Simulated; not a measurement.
# MgO (Periclase, Fm-3m): modes against biaxial strain in the (001) plane, part 3 of 3

Wanted: the shifts of the zone-centre modes of MgO (Periclase, Fm-3m) with strain.

DFT LDA, scalar-relativistic, plane waves, PAW; PAW set soft_1.

So far, highest optical mode at the zone centre (no LO-TO term) (cm⁻¹): step 4 (modes at rest) 407; step 6 (strain 4 %) 491.

The database entry behind the starting cell differs from later determinations by our own check (about 0.1 % long), so it need not match the best structure at ambient conditions.

## (8) Modes of this member: biaxial strain of -4 % in the (001) plane

The zone-centre modes follow for biaxial strain of -4 % in the (001) plane, with the response to a field.

input.yaml

```yaml
crystal:
  lattice:
    - [0.0, 1.9971100823, 2.1349111888]
    - [1.9971100823, 0.0, 2.1349111888]
    - [1.9971100823, 1.9971100823, 0.0]
  atoms:
    - { symbol: O, position: [0.5, 0.5, 0.5] }
    - { symbol: Mg, position: [0.0, 0.0, 0.0] }
kpoints:
  mp_grid: { grid: [12, 12, 12] }
hamiltonian:
  xc: lda
  pseudopotentials: { kind: paw, paw: { folder: soft_1 }, xc_functional: pbe }
scf:
  occupations: { method: fixed }
output:
  eigenvalues: true
phonons:
  method: dfpt
  dielectric: true
  rigid_motions: translations
```

Run with:

```sh
$ dft run input.yaml --threads 4 --pin off --max-ram 10240MiB --backend cpu --events-out ev --progress --plain --runs-dir out
```

Numbers of over 12 decimals in the logs are rounded to 6 here.

Output:

```text
[...]
Crystal: 2 atoms, lattice volume = 17.030 Å³
Basis set: ecut = 420 eV, 331 PW (Γ), exchange–correlation on 40×40×40 points (8 copies of the dense FFT grid, shifted against one another)
Bands: 12, of which v1, the nominal top of the filled ones, is band 8 counted from 1 (7 counted from 0)
Symmetry: 16 space group operations
k-points: 476 of 1728 (irreducible under 2 space group operations, time reversal used)
[...]
optical modes at Γ + LO–TO along q̂ = [1.0000, 0.0000, 0.0000]:
      ω (cm⁻¹)  modes    IR ((D/Å)²/amu)
[...]
optical modes at Γ + LO–TO along q̂ = [0.0000, 1.0000, 0.0000]:
      ω (cm⁻¹)  modes    IR ((D/Å)²/amu)
[...]
540.20      1             8.8384
        807.08      1             8.8384
  optical modes at Γ + LO–TO along q̂ = [0.0000, 0.0000, 1.0000]:
      ω (cm⁻¹)  modes    IR ((D/Å)²/amu)
        540.20      2            17.6768
        672.11      1             9.4147
[key lines of the parts left out:]
SCF converged after 9 iterations
Free energy (F): -2459.985559 eV
Fermi energy:    8.937337 eV
```

Elapsed: 12 s, on 4 threads of Arm Neoverse V2, shared host; peak memory 0.48 GiB; 44 s of CPU time.

Numbers from this step:

```yaml
sum_rule_residual_before_enforcement: 2.96e-5 eV/Å²
miss_of_the_charge_sum_rule: 1.54e-5 e
highest_optical_mode_at_the_zone_centre_no_lo_to_term: 540.2 cm⁻¹
lowest_optical_zone_centre_mode: 294.6 cm⁻¹
mean_high_frequency_dielectric_constant: 3.129
largest_born_charge_third_of_the_trace: -1.943 e
mean_static_dielectric_constant: 10.19
top_of_the_zone_centre_spectrum_with_the_field: 807.1 cm⁻¹
```

Without the LO-TO term. Patterns of degenerate modes are one choice out of their space. Modes at Γ, with each element's share of the kinetic energy:

| mode | frequency (cm⁻¹) | symmetry | O % | Mg % |
| --- | --- | --- | --- | --- |
| 1 | 0.0 | acoustic | 40 | 60 |
| 2 | 0.0 | acoustic | 40 | 60 |
| 3 | 0.0 | acoustic | 40 | 60 |
| 4 | 294.6 | A2u | 60 | 40 |
| 5 | 540.2 | Eu | 60 | 40 |
| 6 | 540.2 | Eu | 60 | 40 |

Displacements in mode 4 (294.6 cm⁻¹), the largest set to 1:
```
O1   0.00  0.00  1.00
Mg2  0.00  0.00 -0.66
```

Displacements in mode 6 (540.2 cm⁻¹), the largest set to 1:
```
O1   0.00  1.00  0.00
Mg2  0.00 -0.66  0.00
```

Transverse modes. Infrared lines, with heights relative to the strongest:

| position (cm⁻¹) | label | relative intensity |
| --- | --- | --- |
| 295 | A2u | 53 |
| 540 | Eu | 100 |

Without the LO-TO term the lowest optical mode is real, 295 cm⁻¹, and the highest lies at 540.2 cm⁻¹.

For the highest optical mode at the zone centre (no LO-TO term), step 4 gave 407 cm⁻¹; this run, with strain -4 %, gives 540 cm⁻¹ (+33 %).

## (9) All members side by side

The members are set side by side, also those not shown above.

Stress is positive in compression; energies are extrapolated to zero smearing, and E0 is that at rest; the axis is the normal of the plane; the edges not held and the atoms are relaxed in each cell. State of the crystal along the series:

| strain (%) | in-plane stress (GPa) | free strain along [001] (%) | E - E0 (meV/atom) | gap on mesh (eV) | ε∞ along the axis | ε∞ across the axis, mean | ε0 along the axis | ε0 across the axis, mean | largest Born charge in size, a third of the trace (e) | top mode with the field, highest of q along x, y and z (cm⁻¹) |
| --- | --- | --- | --- | --- | --- | --- | --- | --- | --- | --- |
| -4 | 18.8 | 2.624 | 38.38 | 5.504 | 3.231 | 3.079 | 16.82 | 6.872 | 1.943 | 807.1 |
| -3 | 13.22 | 1.915 | 20.71 | 5.389 | 3.217 | 3.104 | 14.06 | 7.424 | 1.95 | 782.2 |
| -2 | 8.26 | 1.242 | 8.813 | 5.271 | 3.204 | 3.13 | 12.18 | 8.077 | 1.956 | 758.5 |
| -1 | 3.871 | 0.6032 | 2.081 | 5.15 | 3.193 | 3.156 | 10.83 | 8.857 | 1.962 | 735.9 |
| 0 | -0.009545 | 0 | 0 | 5.029 | 3.183 | 3.183 | 9.804 | 9.804 | 1.968 | 714.4 |
| 1 | -3.416 | -0.5784 | 1.936 | 4.873 | 3.174 | 3.211 | 8.998 | 10.97 | 1.974 | 724.1 |
| 2 | -6.407 | -1.127 | 7.529 | 4.715 | 3.167 | 3.239 | 8.352 | 12.46 | 1.98 | 733.5 |
| 3 | -9.021 | -1.647 | 16.32 | 4.558 | 3.16 | 3.267 | 7.823 | 14.38 | 1.985 | 742.5 |
| 4 | -11.29 | -2.142 | 27.94 | 4.401 | 3.154 | 3.297 | 7.382 | 16.99 | 1.99 | 751.3 |

Without the LO-TO term; optical modes are counted from below at rest and tracked from member to member by their patterns, and modes that stay within 0.3 cm⁻¹ of each other stand once; labels, where given, are those at rest; the edges not held and the atoms are relaxed in each cell. Optical modes along the series:

| strain (%) | optical mode 1 T1u, doublet (cm⁻¹) | optical mode 2 T1u, singlet (cm⁻¹) |
| --- | --- | --- |
| -4 | 540.2 | 294.6 |
| -3 | 505.8 | 326.9 |
| -2 | 472.1 | 356 |
| -1 | 439.3 | 382.6 |
| 0 | 407.1 | 407.1 |
| 1 | 375.3 | 430.1 |
| 2 | 343.9 | 451.6 |
| 3 | 312.5 | 471.9 |
| 4 | 281 | 491.1 |

Value and slope at zero strain of a cubic (a lower polynomial where under five rows exist) through the rows within 2 % of rest. Slopes at rest:

| mode | frequency (cm⁻¹) | shift per percent of strain (cm⁻¹) | shift per GPa of compressive stress (cm⁻¹) |
| --- | --- | --- | --- |
| optical mode 1 T1u, doublet | 407.1 | -31.97 | 8.79 |
| optical mode 2 T1u, singlet | 407.1 | 23.7 | -6.52 |

## (10) Results

| Item | Value |
| --- | --- |
| members | 9 |
| highest optical mode at the zone centre (no LO-TO term), at rest | 407.1 cm⁻¹ |
| biaxial modulus in the (001) plane | 364 GPa |
| optical mode 1 T1u, doublet, shift per percent | -31.97 cm⁻¹ |
| optical mode 2 T1u, singlet, shift per percent | 23.70 cm⁻¹ |

**Reading.** The stress changes by 3.64 GPa for each percent, a biaxial modulus of 364 GPa in the (001) plane. For each percent the free edge responds with -0.59 %. The strain lowers the symmetry: the level at 407.1 cm⁻¹ splits, into 540.2 and 294.6 cm⁻¹ at -4 %. The fastest shift in the table of slopes is -32.0 cm⁻¹ for each percent (optical mode 1 T1u, doublet), or 8.8 cm⁻¹ for each GPa of compressive stress. For small strain, the measured shift of a line that Raman or infrared light can see, divided by its slope, estimates the stress, if the state of stress is of this kind. For infrared-active modes these slopes hold for the transverse lines; longitudinal ones carry the field and shift otherwise. These are harmonic frequencies at zero temperature: anharmonic shifts, linewidths and thermal expansion are left out. The PAW files were made for PBE; the program adapts parts of them to the functional of the run, but their partial waves stay those of PBE, an approximation that was not tested in this session. Only the zone centre was solved, so an instability at another wavevector cannot show here.

[Logs are printed without paths, hosts, clocks, repeated set-up lines and the standing remarks that a program may print on its own settings, such as how far it seeks lower states.]

[Hosts, paths, dates, database ids (printed as entryN), source tags and the programs' standing remarks are cut or masked in the printed files.]
